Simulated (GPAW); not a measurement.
CuCl (Nantokite), treated twice.

The database entry behind the starting cell differs from later determinations by our own check (0.1 to 0.3 % short, probably kX units), so it need not match the best structure at ambient conditions.

```xyz
2
Lattice="0.0000 2.7028 2.7028 2.7028 0.0000 2.7028 2.7028 2.7028 0.0000" Properties=species:S:1:pos:R:3 pbc="T T T"
Cu    0.0000    0.0000    0.0000
Cl    1.3514    1.3514    1.3514
```

The cell and positions come from the Crystallography Open Database and are kept as given unless a step says otherwise.

The first (GPAW, G0W0 on PBE, PAW, 6×6×6 mesh, 207 bands, screening to 175 eV, Godby-Needs plasmon pole) moved the gap on the mesh from 0.54 eV to 1.52 eV.

What gap does the second give (GPAW, G0W0 on PBE, PAW, 6×6×6 mesh, 207 bands, screening to 175 eV, full frequency, Hilbert transform)?

1.55 eV, that is +0.03 eV from the first. These two treatments agree here; that need not hold for other pole counts or grids.

These stock PAW sets were not made for GW.

In the G0W0 run levels were corrected at 1 k point alone, so a gap called «on the mesh» is the least over those, and an edge elsewhere would be missed.

Wall times in the study that this comes from, which may hold more runs than are used here (GPAW, PBE, CuCl, 2 atoms, k-mesh 6×6×6, cutoff 600 eV), all on 4 MPI ranks of Arm Neoverse V1, shared host:

| run | bands | screening cutoff | frequencies | wall time |
| --- | --- | --- | --- | --- |
| states at fixed density | 217 | – | – | 16 s |
| G0W0 | 207 | 175 eV | plasmon pole | 4.6 min |
| G0W0 | 207 | 175 eV | full frequency | 5.8 min |

Each time is that of one step. Some steps read the files of earlier runs, which need not all be listed here.

[Paths, hosts, dates, memory and timing lines, banners, echoed tables and standing remarks are left out of the program output.]

[Logs are printed without paths, hosts, clocks, repeated set-up lines and the standing remarks that a program may print on its own settings, such as how far it seeks lower states.]

[Runs of the session that timed out or met a known fault of the program may be left out.]

[Hosts, paths, dates, database ids (printed as entryN), source tags and the programs' standing remarks are cut or masked in the printed files.]
